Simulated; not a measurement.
# Ni_Ca in CaO (Fm-3m), charge +1, part 2 of 2

How does the lattice of CaO (Fm-3m) respond to Ni_Ca at charge +1, and which states lie at the filling edge? The model is a cell of 54 host atoms with 1 Ca taken out and 1 Ni put in.

Plane-wave PAW DFT, r2SCAN; relaxation and single points of a defect supercell at fixed charge in a uniform background.

So far: The structure; Geometry, r2SCAN.

## (3) Levels and charges at this geometry

Level of this step: plane-wave PAW DFT, r2SCAN; single point of a charged defect supercell on the structure relaxed with r2SCAN; PAW set soft_1.

The relaxed structure is kept and the sampling changed to a 2×2×2 shifted mesh. This run also reports how far each state near the gap is spread, and the spin density at the nuclei.

The sampling is now a 2×2×2 shifted mesh.

qp1_M3.point/input.yaml reads:

```yaml
crystal:
  checkpoint: "../qp1_M3.relax.run"
  host: checkpoint
total_charge: 1
basis:
  ecutwfc: 500
  xc_grid: 2
hamiltonian:
  xc: r2scan
  pseudopotentials: { kind: paw, paw: { folder: soft_1 } }
kpoints:
  mp_grid: { grid: [2, 2, 2], shift: [0.5, 0.5, 0.5] }
magnetization:
  spin_polarized: true
  initial_magnetization: 3
  spin_locking: { lock_magnetization: hard }
scf:
  occupations: { method: fermi_dirac, width: 0.01 }
  max_iter: 80
output:
  forces: true
  eigenvalues: true
  charged_corrections:
    epsilon: 3.85
    static_epsilon: 16.67
    defect_position: [0.666667, 0.666667, 0.333333]
  eigenstates: { localisation: true }
  populations: true
  efg: {}
  band_densities: [{ bands: [v1, v1] }, { bands: [c1, c1] }]
  write_density: true
  write_potential: true
  volumetric_format: npy
checkpoint:
  read: "../qp1_M3.relax.run"
  write: "../qp1_M3.point.run"
  compress: false
  write_wavefunctions: false
  write_every: 100000
```

On the command line:

```bash
> dft run input.yaml --threads 4 --pin off --max-ram 15073MiB --backend cpu --events-out ev --progress --plain --runs-dir out
```

Numbers of over 12 decimals in the logs are rounded to 6 here.

Log:

```text
[...]
crystal.checkpoint: the structure is that of <dir>, a `relax` run, at its step 10: its result, under r2scan at a charge of 1 e; 54 atoms read, 1 with a starting moment; crystal.structure_sha256 for this input is
[...]
Crystal: 54 atoms, lattice volume = 744.345 Å³
Basis set: ecut = 500 eV, 18883 PW (Γ), exchange–correlation on 150×150×150 points (8 copies of the dense FFT grid, shifted against one another)
Bands: 275, of which v1, the nominal top of the filled ones, is band 220 counted from 1 (219 counted from 0)
Symmetry: 1 space group operations
[...]
k-points: 4 of 8 (time reversal used)
[...]
Stability of the state it starts from, as read at its close in the collinear treatment: not read, because the mixer in use, unlike msr1, does not test its closes by its own steps (another_mixer); its run was given moments
Starting moments: Σ|m| = 3 μB on 1 of 54 sites; this step starts from the density that it was given
[...]
SCF iter   9: F=-68666.760488 eV  HF=-68666.760488 eV  |F-HF|=8.18e-8  |Δ(HF+E_count)|=   1.58e-7  Δρ=2.89e-6 (↑2.00e-6 ↓2.89e-6)  dr2=5.14e-8  dr2_τ=9.81e-10  dr2_m=2.76e-9  M=3.000 μB ∫|m|=3.225 μB  ethr=2.28e-11  ⟨swp⟩=21.2  Hψ=17662  notcnv=0
SCF 1 converged in 9 iterations: F = -68666.760488 eV  dr2 = 5.14e-8
[...]
this state was not tested for a lower state beside it, because the mixer in use, unlike msr1, does not test its closes by its own steps (another_mixer; see scf.mixing.algorithm and scf.lower_state_search)
SCF converged after 9 iterations
Magnetization: 3.0000 μB (221.0000 up, 218.0000 down)
Absolute magnetization: 3.2275 μB (∫|ρ↑−ρ↓|, with the PAW one-centre terms)
[...]
Per-site moments (μB) at R_I (Å): [(0.00253172, 0.989583), (0.00579295, 0.983525), (-4.646558809801783e-5, 0.988983), [... 51 left out ...]
Free energy (F): -68666.760488 eV
[...]
Internal energy: -68666.760488 eV  (E = F + TS)
E sigma→0 (E₀):  -68666.760488 eV
Fermi energy:    7.615562 (↑ 9.602275, ↓ 7.615214) eV
[...]
--- Forces (eV/Å), atoms counted from 1 ---
  atom   1  Ca     0.00063220    -0.00022944     0.00153758
  atom   2  O      0.00138998     0.01876589     0.00233364
  [... 18 atoms left out ...]
  atom  21  Ca     0.00504038     0.00136736     0.00146489
  [... 6 atoms left out ...]
  atom  28  O      0.00242725     0.00534141     0.01551145
  [... 3 atoms left out ...]
  atom  32  O     -0.00576970     0.00785870    -0.00462813
  [... 1 atom left out ...]
  atom  34  O      0.00067876     0.01320570    -0.00085518
  [... 2 atoms left out ...]
  atom  37  Ca    -0.00339019    -0.01354517     0.00884170
  [... 1 atom left out ...]
  atom  39  Ca     0.00738166    -0.00388685    -0.00482104
  [... 4 atoms left out ...]
  atom  44  O     -0.01981309     0.00700422    -0.00210740
  [... 1 atom left out ...]
  atom  46  O     -0.00197036     0.03739849     0.00016740
  [... 3 atoms left out ...]
  atom  50  O      0.00011864    -0.00365894    -0.00709401
  atom  51  Ni     0.01770915    -0.02918927    -0.00406651
  [... 3 atoms left out ...]
  max |Σ_I F_I| component: 2.64e-2 eV/Å
--- PAW observables at the nuclei: V_zz in 10²¹ V/m², potentials from the cell's mean, atoms counted from 1 ---
  [... 40 lines on atoms farther from the defect left out ...]
  atom  21  Ca V_zz =    +1.726966   η = 0.1126   by run symmetry: allowed
            electrostatic potential = -2216.608946 V   contact ρ = 41613.911234 e/Å³   contact ρ_s (e/Å³): all electrons +0.028691, valence +0.027233
  [... 12 lines on atoms farther from the defect left out ...]
  atom  28  O  V_zz =    +5.479991   η = 0.0057   by run symmetry: allowed
[...]
atom  32  O  V_zz =    +6.917374   η = 0.3289   by run symmetry: allowed
[...]
atom  34  O  V_zz =    +6.995456   η = 0.2499   by run symmetry: allowed
[...]
atom  37  Ca V_zz =    +1.279322   η = 0.2137   by run symmetry: allowed
[...]
atom  39  Ca V_zz =    +1.157685   η = 0.2315   by run symmetry: allowed
[...]
atom  44  O  V_zz =    +7.031311   η = 0.4593   by run symmetry: allowed
[...]
atom  46  O  V_zz =    +6.856173   η = 0.5515   by run symmetry: allowed
[...]
atom  50  O  V_zz =    +5.770524   η = 0.0053   by run symmetry: allowed
[...]
atom  51  Ni V_zz =   -13.455598   η = 0.0965   by run symmetry: allowed
[...]
--- Charged-cell corrections in eV (Makov–Payne, q = +1.000 e, ε = 3.850 of the electrons, 16.670 with the ions) ---
[...]
E_corr1          = +0.595995  (monopole, q²α_M/2εL)
  F Makov-Payne    = n/a  (the rows are of the electrons' constant alone; dft place-levels tells what screens the charge)
[...]
--- Band table (eV; the first three rows and the last of 8) ---
[...]
[... further k-points left out ...]
--- Löwdin populations: 54 sites ---
  site symbol       q [e]    m [muB]
     0     Ca      8.3343     0.0015
     1      O      7.3596     0.0062
  [... 18 atoms left out ...]
    20     Ca      8.3323    -0.0004
  [... 6 atoms left out ...]
    27      O      7.2937     0.1142
  [... 3 atoms left out ...]
    31      O      7.2283     0.2051
  [... 1 atom left out ...]
    33      O      7.2355     0.1970
  [... 2 atoms left out ...]
    36     Ca      8.3349    -0.0011
  [... 1 atom left out ...]
    38     Ca      8.3350    -0.0011
  [... 4 atoms left out ...]
    43      O      7.2046     0.2479
  [... 1 atom left out ...]
    45      O      7.1982     0.2546
  [... 3 atoms left out ...]
    49      O      7.2889     0.1210
    50     Ni     16.6425     1.8446
  [... 3 atoms left out ...]
  spilling = 0.017335 (of n_electrons = 439.000000)
--- Band densities, each state counted as filled ---
  window                                       electrons  max residual (eV)  cut levels
  bands: [v1, v1]                    1.000000 + 1.000000             3.3e-4           0
  bands: [c1, c1]                    1.000000 + 1.000000             3.8e-4           0
```

It took 5.1 min on 4 threads of Arm Neoverse V1, shared host; peak memory 5.4 GiB.

The column dr2 measures how far the density is from self-consistency, as an energy; F and HF (Harris–Foulkes) agree once it is small.

Under r2SCAN at a 2×2×2 shifted mesh the largest force component on this structure is 0.04 eV/Å.

From eigenstates.tsv, first k-point; energies on the run's zero. The participation number counts the atoms that a state is spread over, of 54; bands count from 0.

```csv
spin,band,energy (eV),occupation,participation,largest share on,share
down,212,7.066,1.00,21.9,O16,0.07
down,213,7.084,1.00,22.3,Ni51,0.09
down,214,7.125,1.00,24.1,Ni51,0.08
down,215,7.194,1.00,27.8,O52,0.05
down,216,7.334,1.00,28.4,O20,0.05
down,217,7.343,1.00,26.0,O20,0.05
down,218,7.897,0.00,2.0,Ni51,0.70
down,219,8.915,0.00,3.3,Ni51,0.51
down,220,9.543,0.00,2.0,Ni51,0.70
down,221,12.128,0.00,41.8,Ca11,0.04
down,222,12.151,0.00,43.9,Ca19,0.03
up,215,7.077,1.00,21.8,O52,0.06
up,216,7.082,1.00,8.8,O28,0.21
up,217,7.168,1.00,26.2,O20,0.06
up,218,7.187,1.00,7.6,Ni51,0.20
up,219,7.305,1.00,26.4,O20,0.05
up,220,7.317,1.00,24.6,O52,0.05
up,221,12.117,0.00,41.1,Ca11,0.04
up,222,12.146,0.00,43.8,Ca19,0.03
up,223,12.191,0.00,43.7,Ca19,0.04
up,224,12.583,0.00,43.1,Ca1,0.03
up,225,12.603,0.00,41.9,Ca11,0.04
```

Under r2SCAN at the first k-point of a 2×2×2 shifted mesh, the highest filled state is spin down, spread over 26 of 54 atoms, and the lowest empty one, 0.55 eV above it, is spin down, spread over 2 of 54 atoms.

Valence electrons by atom (Löwdin), nearest atoms first, with the excess over far atoms of the same element, which can also hold differences between inequivalent host sites (the log counts sites from 0):

```csv
atom,distance from the centre (Å),electrons,excess
Ni51,0.04,16.643,-
O46,2.08,7.198,-0.163
O44,2.11,7.205,-0.156
O32,2.13,7.228,-0.133
O34,2.16,7.235,-0.126
O50,2.33,7.289,-0.072
O28,2.36,7.294,-0.067
Ca21,3.35,8.332,-0.002
```

The largest moments in the atoms' spheres: Ni51 1.94, O46 0.20, O44 0.20, O32 0.17, O34 0.17, O50 0.11 μB.

Isotropic hyperfine couplings from the contact spin densities (Fermi contact term with core polarisation, no dipolar part), the largest:

```csv
atom,isotope,distance from the centre (Å),contact spin density (e/Å³),A (MHz)
Ni51,61Ni,0.04,-2.52,49.9
O46,17O,2.08,0.569,-17.0
O44,17O,2.11,0.561,-16.8
O32,17O,2.13,0.489,-14.6
O34,17O,2.16,0.477,-14.3
O50,17O,2.33,0.380,-11.4
O28,17O,2.36,0.359,-10.8
Ca1,43Ca,4.79,0.0714,-1.1
Ca29,43Ca,4.80,0.0688,-1.0
Ca9,43Ca,3.38,0.0624,-0.9
```

Spin density in the ac plane at fractional y = 0.667, through the centre, with atoms of Ca and Ni within 0.45 Å of it.

Values in e/Å³, 13 rows by 16 columns, each cell a mean:
```
0.0 0.0 0.0 0.0 0.0 0.0 0.0 0.0 0.0 0.0 0.0 0.0 0.0 0.0 0.0 0.0
0.0 0.0 0.0 0.0 0.0 0.0 0.0 0.0 0.0 0.0 0.0 0.0 0.0 0.0 0.0 0.0
0.0 0.0 0.0 0.0 0.0 0.0 0.0 0.0 0.0 0.0 0.0 0.0 0.0 0.0 0.0 0.0
0.0 0.0 0.0 0.0 0.0 0.0 0.0 0.0 0.0 0.0 0.0 0.0 0.0 0.0 0.0 0.0
0.0 0.0 0.0 0.0 0.0 0.0 0.0 0.0 0.0 0.0 0.0 0.0 0.0 0.0 0.0 0.0
0.0 0.0 0.0 0.0 0.0 0.0 0.0 0.0 0.0 0.0 0.0 0.0 0.0 0.0 0.0 0.0
0.0 0.0 0.0 0.0 0.0 0.0 0.0 0.0 0.0 0.0 0.0 0.0 0.0 0.0 0.0 0.0
0.0 0.0 0.0 0.0 0.0 0.0 0.0 0.0 0.0 0.0 0.4 0.1 0.0 0.0 0.0 0.0
0.0 0.0 0.0 0.0 0.0 0.0 0.0 0.0 0.0 0.1 3.5 1.9 0.0 0.0 0.0 0.0
0.0 0.0 0.0 0.0 0.0 0.0 0.0 0.0 0.0 0.0 0.4 0.5 0.0 0.0 0.0 0.0
0.0 0.0 0.0 0.0 0.0 0.0 0.0 0.0 0.0 0.0 0.0 0.0 0.0 0.0 0.0 0.0
0.0 0.0 0.0 0.0 0.0 0.0 0.0 0.0 0.0 0.0 0.0 0.0 0.0 0.0 0.0 0.0
0.0 0.0 0.0 0.0 0.0 0.0 0.0 0.0 0.0 0.0 0.0 0.0 0.0 0.0 0.0 0.0
```
Columns run along a (10.2 Å), rows up along c (10.2 Å). Atoms in or near the plane, at fractional coordinates: Ca at (0.00, 0.00), Ca at (0.00, 0.33), Ca at (0.00, 0.67), Ca at (0.33, 0.00), Ca at (0.34, 0.34), Ca at (0.34, 0.66), Ca at (0.67, 0.00), Ni at (0.67, 0.33), Ca at (0.67, 0.66).

Electrostatic potential energy in the ac plane at fractional y = 0.667, through the centre, with atoms of Ca and Ni within 0.45 Å of it. With pseudopotentials it is smooth inside the atoms' cores, unlike the true potential.

Ten even steps from '_' (-57 eV) to '@' (12 eV), each cell a mean:
```
__..++%%@@@@@@%%++..__..**%%@@@@@@##==..__--##@@@@@@%%**::
++==**%%@@@@@@@@%%**====**%%@@@@@@@@%%**==++##@@@@@@@@@@##
%%%%%%@@@@@@@@@@@@@@%%%%%%@@@@@@@@@@@@@@%%%%%%@@@@@@@@@@@@
@@@@@@@@@@@@@@@@@@@@@@@@@@@@@@@@@@@@@@@@@@@@@@@@@@@@@@@@@@
@@@@@@@@@@@@@@@@@@@@@@@@@@@@@@@@@@@@@@@@@@@@@@@@@@@@@@@@@@
%%@@@@@@@@@@%%%%####%%@@@@@@@@@@%%######%%@@@@@@@@@@%%####
--**%%@@@@@@%%**--::==##@@@@@@@@%%==::::++%%@@@@@@@@##--..
__::**@@@@@@@@**..____--##@@@@@@%%==____..++%%@@@@@@##--__
__..==%%@@@@@@%%++..__..**%%@@@@@@##--____--##@@@@@@%%**::
++==**%%@@@@@@@@%%**====**%%@@@@@@@@##++==++##@@@@@@@@@@##
%%%%%%@@@@@@@@@@@@@@%%%%%%@@@@@@@@@@@@@@%%%%%%@@@@@@@@@@@@
@@@@@@@@@@@@@@@@@@@@@@@@@@@@@@@@@@@@@@@@@@@@@@@@@@@@@@@@@@
@@@@@@@@@@@@@@@@@@@@@@@@@@@@@@@@@@@@@@@@@@@@@@@@@@@@@@@@@@
%%@@@@@@@@@@%%##**##%%@@@@@@@@@@@@######@@@@@@@@@@@@%%####
--**%%@@@@@@%%**::..==##@@@@@@@@%%********%%@@@@@@@@##--::
__::**@@@@@@@@**::____--##@@@@@@%%**%%@@%%**%%@@@@@@##--__
__..++%%@@@@@@%%++..__..**%%@@@@@@%%**%%@@**##@@@@@@%%**::
====**%%@@@@@@@@%%**++==**%%@@@@@@@@%%******##@@@@@@@@@@##
%%%%%%%%@@@@@@@@@@@@%%%%%%@@@@@@@@@@@@@@%%%%@@@@@@@@@@@@@@
@@@@@@@@@@@@@@@@@@@@@@@@@@@@@@@@@@@@@@@@@@@@@@@@@@@@@@@@@@
@@@@@@@@@@@@@@@@@@@@@@@@@@@@@@@@@@@@@@@@@@@@@@@@@@@@@@@@@@
%%@@@@@@@@@@%%##**##%%@@@@@@@@@@%%##**##%%@@@@@@@@@@%%****
--**%%@@@@@@%%**::::==##@@@@@@@@##==::::++%%@@@@@@@@##--..
__::**@@@@@@%%**..____--##@@@@@@%%++______++%%@@@@@@##--__
```
Columns run along a (10.2 Å; values clipped at the 3rd and 97th percentile), rows up along c (10.2 Å). Atoms in or near the plane, at fractional coordinates: Ca at (0.00, 0.00), Ca at (0.00, 0.33), Ca at (0.00, 0.67), Ca at (0.33, 0.00), Ca at (0.34, 0.34), Ca at (0.34, 0.66), Ca at (0.67, 0.00), Ni at (0.67, 0.33), Ca at (0.67, 0.66).

Valence density in the ac plane at fractional y = 0.667, through the centre, with atoms of Ca and Ni within 0.45 Å of it. It is the smooth field of the valence electrons, not physical close to the nuclei.

Ten steps, logarithmic in the rise over the least value, from '0' (0 e/Å³) to '9' (45 e/Å³), each cell a mean:
```
55310001355420000145542000024
33210000023320000012331000001
01000000000100000000010000000
00000000000000000000000000000
00000000000000000000000000000
10000001210000000121000000122
42000002443100001344310000244
54200002455410001355530000145
55310001355520000145541000024
33210000123320000013431000001
01100000001110000000110000000
00000000000000000000000000000
00000000000000000000000000000
10000001221000000121000000122
42000002444200001366310000244
54200002455410000389841000145
55310000355420000158852000024
33210000023320000013431000002
01100000000100000000010000000
00000000000000000000000000000
00000000000000000000000000000
10000001221000001222000000122
42000002443100001344310000245
54200002455410000355531000145
```
Columns run along a (10.2 Å), rows up along c (10.2 Å). Atoms in or near the plane, at fractional coordinates: Ca at (0.00, 0.00), Ca at (0.00, 0.33), Ca at (0.00, 0.67), Ca at (0.33, 0.00), Ca at (0.34, 0.34), Ca at (0.34, 0.66), Ca at (0.67, 0.00), Ni at (0.67, 0.33), Ca at (0.67, 0.66).

From the caveats of place-levels on the r2SCAN run of this state at a 2×2×2 shifted mesh, each cut to its opening words:

- charge +1 (3 μB): its alignment with the host at atomic sites is doubtful: the cell is too small to show whether the defect's potential has decayed: take a larger one
- charge +1 (3 μB): flagged: stability check not made

## (4) What came out

- charge: +1
- total moment: 3.00 μB, locked in the input
- energy over the lowest state of this charge, uncorrected: 0.26 eV
- energy gained in the first finished relaxation of this state as set up: 0.99 eV, from the randomly displaced start
- largest displacement from the ideal sites: 0.32 Å
- neighbours of Ni51: O 2.06, O 2.08, O 2.16, O 2.19, O 2.33, O 2.36 Å
- correction by place-levels, image charge and alignment (r2SCAN): 0.10 eV
- move of Ni51 off its site: 0.04 Å
- highest filled state at the first k-point: spin down, spread over 26 of 54 atoms
- lowest empty state at the first k-point: 0.55 eV above it, spin down, spread over 2 of 54 atoms
- largest moment in an atom's sphere: 1.94 μB on Ni51
- largest contact hyperfine coupling: 50 MHz (61Ni, Ni51)

**Reading.** At charge +1 the cell relaxes by 0.99 eV from its start (a figure that depends in part on that start) in its first finished relaxation; after the last one (r2SCAN) atoms stand up to 0.32 Å from the ideal sites; at the first k-point the highest filled state is spread over 26 of 54 atoms and the lowest empty one lies 0.55 eV above it. place-levels (r2SCAN) holds charge +1 at 1 μB (lowest) and 3 μB (0.27 eV over the lowest), and puts (+1/0) at 0.31 eV above the valence top, with a gap of 4.20 eV. Another run of this charge, with another spin or start, lies 0.26 eV lower under r2SCAN at a 2×2×2 shifted mesh, so this is not the ground state. The energy fell by 0.993 eV from the randomly displaced start; against the sites as typed, O46 ends farthest off, by 0.32 Å, once the mean shift is taken out. Keep in mind: r2SCAN makes the gap too small and tends to spread out bound carriers.

[Logs are printed without paths, hosts, clocks, repeated set-up lines and the standing remarks that a program may print on its own settings, such as how far it seeks lower states.]

[Hosts, paths, dates, database ids (printed as entryN), source tags and the programs' standing remarks are cut or masked in the printed files.]

[A defect's name tells the site on which it was built; relaxed atoms can leave that site.]

[For some hosts the program warned that the k-mesh of the response run may be too coarse for force constants and the static dielectric constant; such warnings are not shown here.]
